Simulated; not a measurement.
# TiAl2 after a short run at 900 K: spectral function in the small cell's zone, part 3 of 3

Aim: the bands of TiAl2 after a short run at 900 K unfolded onto the small cell's zone, to see what atomic motion does to them.

DFT, LDA, plane-wave PAW, default files, scalar-relativistic.

So far. Step 3 (Unfolding onto the small cell): At the Fermi level the DOS is 11.15 states/eV a cell, and on the broadened curves Ti 3d holds 72 % of the total there.

### 4. The host crystal

System of this step: TiAl2. It takes space group Cmmm (No. 65, orthorhombic). Conventional cell: a = 3.959 Å, b = 12.094 Å, c = 4.032 Å, α = 90.00°, β = 90.00°, γ = 90.00°. Nearest to Ti lie 10 Al at 2.68 to 2.92 Å. Al has 4 Ti at 2.70 Å and 8 Al at 2.83 to 2.91 Å nearest. Nearest to Al lie 6 Al at 2.67 to 2.93 Å and 6 Ti at 2.84 to 2.92 Å. Nearest to Al lie 4 Ti at 2.68 Å and 8 Al at 2.83 to 2.93 Å. Farther neighbours are not listed.

The perfect host is the reference for the supercell.

File input.yaml:

```yaml
crystal:
  lattice:
    - [1.97955, -6.0472, 0.0]
    - [1.97955, 6.0472, 0.0]
    - [0.0, 0.0, 4.0315]
  atoms:
    - { symbol: Ti, position: [0.351, 0.649, 0.0] }
    - { symbol: Ti, position: [0.649, 0.351, 0.0] }
    - { symbol: Al, position: [0.5, 0.5, 0.5] }
    - { symbol: Al, position: [0.176, 0.824, 0.5] }
    - { symbol: Al, position: [0.824, 0.176, 0.5] }
    - { symbol: Al, position: [0.0, 0.0, 0.0] }
kpoints:
  mp_grid: { grid: [10, 10, 10] }
  band_path:
    path:
      - [[0.0, 0.0, 0.0], [-0.5, 0.5, 0.0], [-0.276789, 0.723211, 0.0]]
      - [[0.276789, 0.276789, 0.0], [0.0, 0.0, 0.0], [0.0, 0.0, 0.5], [0.276789, 0.276789, 0.5]]
      - [[-0.276789, 0.723211, 0.5], [-0.5, 0.5, 0.5]]
    npoints: 11
scf:
  occupations: { method: fermi_dirac, width: 0.05 }
  n_extra_bands: 12
hamiltonian:
  xc: lda
  pseudopotentials: { kind: paw }
output:
  forces: true
  stress: true
  dos:
    projected: true
    de: 0.05
    e_range: [-30, 12]
    nscf_kmesh: { grid: [14, 14, 14] }
  fatbands: true
```

Started as:

```sh
$ dft run input.yaml --threads 2 --pin off --max-ram 6144MiB --backend cpu --events-out ev --progress --plain --runs-dir out
```

Numbers of over 12 decimals in the logs are rounded to 6 here.

The program printed:

```text
[...]
Crystal: 6 atoms, lattice volume = 96.520 Å³
Basis set: ecut = 420 eV, 1899 PW (Γ)
Bands: 30, of which v1, the nominal top of the filled ones, is band 18 counted from 1 (17 counted from 0)
Symmetry: 8 space group operations
[...]
k-points: 186 of 1000
[...]
SCF iter   1: F=—  HF=-6954.634045 eV  |F-HF|=—  |Δ(HF+E_count)|=         —  Δρ=5.01e-3  dr2=2.75e-2  ethr=1.77e-3  ⟨swp⟩=5.9  Hψ=27451  notcnv=0  defer=100
[...]
SCF iter   6: F=-6954.628546 eV  HF=-6954.628546 eV  |F-HF|=2.22e-8  |Δ(HF+E_count)|=   7.47e-8  Δρ=5.85e-6  dr2=4.15e-8  ethr=2.78e-10  ⟨swp⟩=8.6  Hψ=22339  notcnv=0
SCF 1 converged in 6 iterations: F = -6954.628546 eV  dr2 = 4.15e-8
[...]
SCF converged after 6 iterations
Free energy (F): -6954.628546 eV
[...]
Internal energy: -6954.607214 eV  (E = F + TS)
E sigma→0 (E₀):  -6954.617880 eV
Entropy (-TS):   -0.021332 eV (-3.555 meV/atom)
Fermi energy:    9.833798 eV
[...]
--- Forces (eV/Å), atoms counted from 1 ---
  atom   1  Ti     0.00000000     0.76490979     0.00000000
  atom   2  Ti    -0.00000000    -0.76490979     0.00000000
  atom   3  Al    -0.00000000    -0.00000000     0.00000000
  atom   4  Al    -0.00000000     0.13606294     0.00000000
  atom   5  Al     0.00000000    -0.13606294     0.00000000
  atom   6  Al     0.00000000     0.00000000     0.00000000
  max |Σ_I F_I| component: 1.11e-16 eV/Å
--- Stress (GPa, compression-positive) ---
       -6.031747      -0.000000       0.000000
       -0.000000      -4.140201      -0.000000
        0.000000      -0.000000      -7.418412
  P = ⅓ Tr σ = -5.8635 GPa (-58.635 kbar)
--- Band table (eV; the first three rows and the last of 186) ---
  k-point 0: bands = [... 14 lower, 8.2278, 9.1349, 9.2043, 9.3188, 10.3023, 10.5672, 10.7053, 10.8095, ... 8 higher]
  k-point 1: bands = [... 14 lower, 8.2795, 9.0623, 9.2146, 9.5278, 10.0924, 10.4443, 10.5801, 11.2501, ... 8 higher]
  k-point 2: bands = [... 14 lower, 8.3951, 8.9452, 9.1525, 9.9840, 10.0139, 10.2384, 10.2870, 11.4067, ... 8 higher]
  k-point 185: bands = [... 14 lower, 7.9539, 8.9546, 9.8712, 10.1955, 10.5739, 11.0022, 11.1221, 11.4745, ... 8 higher]
```

It took 43 s on 2 threads of Arm Neoverse V1, shared host; peak memory 0.79 GiB; 85 s of CPU time.

This step gave:

```yaml
free_energy: -6954.6285 eV
energy_at_zero_smearing: -6954.6179 eV
smearing_term_ts: 0.02133 eV
fermi_energy: 9.834 eV
symmetry_operations: 8
pressure: -5.863 GPa
share_of_occupied_states_in_no_projected_shell: 0.0102 of the occupied states in the window
dos_at_the_fermi_level: 2.567 states/eV/cell
```

Electronic bands along the path, in eV, zero at the Fermi level; # counts the bands kept:

| point | #7 | #8 | #9 | #10 | #11 | #12 | #13 | #14 |
| --- | --- | --- | --- | --- | --- | --- | --- | --- |
| Γ | -1.61 | -0.70 | -0.63 | -0.52 | 0.47 | 0.73 | 0.87 | 0.98 |
| 0.45 of the way | -1.56 | -0.79 | -0.69 | -0.53 | 0.38 | 0.96 | 0.98 | 1.10 |
| Y | -1.72 | -1.21 | -0.68 | -0.55 | 0.29 | 1.09 | 1.29 | 1.38 |
| 0.45 of the way | -1.82 | -1.15 | -0.83 | -0.34 | 0.07 | 0.71 | 0.94 | 1.88 |
| C0 | -1.55 | -1.02 | -0.99 | -0.47 | 0.94 | 0.97 | 1.29 | 1.75 |
| jump to Σ0 | -1.55 | -1.02 | -0.99 | -0.47 | 0.94 | 0.97 | 1.29 | 1.75 |
| 0.55 of the way | -1.52 | -1.08 | -0.50 | -0.45 | 0.75 | 0.77 | 1.22 | 1.36 |
| Γ | -1.61 | -0.70 | -0.63 | -0.52 | 0.47 | 0.73 | 0.87 | 0.98 |
| 0.45 of the way | -1.39 | -0.97 | -0.62 | 0.15 | 0.29 | 0.36 | 0.38 | 1.60 |
| Z | -1.42 | -0.88 | -0.38 | 0.19 | 0.22 | 0.97 | 1.11 | 1.30 |
| 0.45 of the way | -2.50 | -2.33 | -2.03 | -0.32 | 0.69 | 1.02 | 1.34 | 1.48 |
| A0 | -2.60 | -1.89 | -1.19 | -0.68 | -0.58 | 1.16 | 1.18 | 1.23 |
| jump to E0 | -2.60 | -1.89 | -1.19 | -0.68 | -0.58 | 1.16 | 1.18 | 1.23 |
| 0.45 of the way | -1.50 | -1.06 | -0.74 | -0.73 | 0.06 | 1.11 | 1.18 | 1.27 |
| T | -1.88 | -0.88 | 0.04 | 0.36 | 0.74 | 1.17 | 1.29 | 1.64 |

Of the projections kept (Ti s, Ti d, Al s, Al p, not projected), the largest for each band there; the rest of the weight can lie on other orbitals:

| point | #7 | #8 | #9 | #10 | #11 | #12 | #13 | #14 |
| --- | --- | --- | --- | --- | --- | --- | --- | --- |
| Γ | Al p 0.71 | Al p 0.61 | Ti d 0.60 | Ti d 0.54 | Ti d 0.97 | Ti d 0.77 | Ti d 0.96 | Al p 0.51 |
| Y | Al p 0.65 | Al p 0.49 | Ti d 0.55 | Al p 0.62 | Ti d 0.95 | Ti d 0.98 | Ti d 0.78 | Al p 0.50 |
| C0 | Ti d 0.69 | Ti d 0.67 | Ti d 0.58 | Ti d 0.58 | Ti d 0.96 | Ti d 0.72 | Ti d 0.65 | Ti d 0.52 |
| Σ0 | Ti d 0.69 | Ti d 0.67 | Ti d 0.58 | Ti d 0.58 | Ti d 0.96 | Ti d 0.72 | Ti d 0.65 | Ti d 0.52 |
| Γ | Al p 0.71 | Al p 0.61 | Ti d 0.60 | Ti d 0.54 | Ti d 0.97 | Ti d 0.77 | Ti d 0.96 | Al p 0.51 |
| Z | Ti d 0.57 | Ti d 0.53 | Ti d 0.54 | Ti d 0.69 | Ti d 0.98 | Ti d 0.95 | Ti d 0.84 | Ti d 0.77 |

The spectra weight each projected shell by its atomic cross section (Dirac–Hartree–Slater) and angular factor, for linear light with the analyser at 30° from the polarisation. Broadening, on top of any smearing of the DOS itself: a Gaussian of 0.3 eV and a Lorentzian of 0.2 eV plus 0.03 times the binding energy (full widths), Fermi edge at 20 K. Curves are cut 10 eV under the photon energy, above any shell that the free atom's threshold puts out of reach, or at the lower edge of the window: 11.2 eV at 21.2 eV, 11.3 eV at 100 eV, 11.3 eV at 1486.7 eV, 11.3 eV at 2150 eV and 11.3 eV at 8047.8 eV. Dipole terms alone, which is rough above 3 keV; no background, satellites or final-state effects.

How the area divides among the shells (%):

| shell | 21.2 eV | 100 eV | 1486.7 eV | 2150 eV | 8047.8 eV |
| --- | --- | --- | --- | --- | --- |
| Ti 4s | 1.0 | 0.9 | 11.7 | 14.6 | 24.4 |
| Ti 3d | 90.1 | 80.2 | 17.9 | 10.8 | 1.2 |
| Al 3s | 6.2 | 7.2 | 58.2 | 65.4 | 71.9 |
| Al 3p | 2.6 | 11.6 | 11.5 | 8.5 | 2.2 |

Cross sections used, in Mb an electron:

| shell | 21.2 eV | 100 eV | 1486.7 eV | 2150 eV | 8047.8 eV |
| --- | --- | --- | --- | --- | --- |
| Ti 4s | 0.081 | 0.022 | 2.3e-4 | 1.0e-4 | 4.7e-6 |
| Ti 3d | 2.5 | 0.44 | 9.2e-5 | 2.2e-5 | 7.8e-8 |
| Al 3s | 0.15 | 0.053 | 3.5e-4 | 1.4e-4 | 4.3e-6 |
| Al 3p | 0.070 | 0.040 | 4.0e-5 | 1.2e-5 | 1.0e-7 |

At the Fermi level the DOS is 2.57 states/eV a cell, and on the broadened curves Ti 3d holds 74 % of the total there.

### 5. What came out

```json
{
  "least gap of the main run, on its meshes and path": "under 0.05 eV or none",
  "weight of the stored levels near the edges (6 eV each way at most) held by levels of under half a state": "44 %, in 26.3 levels a point",
  "strongest listed peak within 13 eV of the zero, at 1486.7 eV": "1.6 eV binding, led by Ti 3d",
  "strongest listed peak within 13 eV of the zero, at 21.2 eV": "0.8 eV binding, mostly Ti 3d",
  "Ti 3d centre of the filled part": "-1.77 eV (3.2 states an atom)"
}
```

What this shows: In TiAl2 after a short run at 900 K, 22 % of the unfolded weight of the stored levels near the edges (6 eV each way at most) lies in levels of weight 0.8 or more, which follow one band of the small cell, and 44 % in levels under 0.5 (counting the strongest levels, 40 or so a point); close or degenerate levels can share a band's weight without a visible splitting, and the cell has no clear gap on its mesh. At 21.2 eV the valence spectrum has its highest listed peaks within 10.8 eV at 0.5 eV (Ti 3d), 0.8 eV (Ti 3d) and 1.6 eV (Ti 3d). At 1486.7 eV the valence spectrum has its highest listed peaks within 11.2 eV at 0.5 eV (Ti 3d), 0.9 eV (Ti 3d), 1.6 eV (mixed, Ti 3d leading), 4.7 eV (Al 3s) and 5.3 eV (Al 3s). The shell named is the one with most of the intensity, cross sections included, not always the one with most states there. In the main run, from 1486.7 eV towards hard X-rays the Al 3s share grows by 16 points, as its cross section falls more slowly with photon energy than those of the shells it gains on. Point labels of the unfolded spectra are those of the small cell's ideal zone; band tables of other cells use their own zones, and a strained cell shifts the points a little. One cell of 24 atoms and one direction of each star were sampled; over many such cells the split levels would merge into broadened bands.

[Logs are printed without paths, hosts, clocks, repeated set-up lines and the standing remarks that a program may print on its own settings, such as how far it seeks lower states.]

[Hosts, paths, dates, database ids (printed as entryN), source tags and the programs' standing remarks are cut or masked in the printed files.]

[Maps of the electrostatic potential energy from the program leave out the sawtooth potential of an applied field or a dipole correction, so their vacuum need not be flat; work functions include it.]
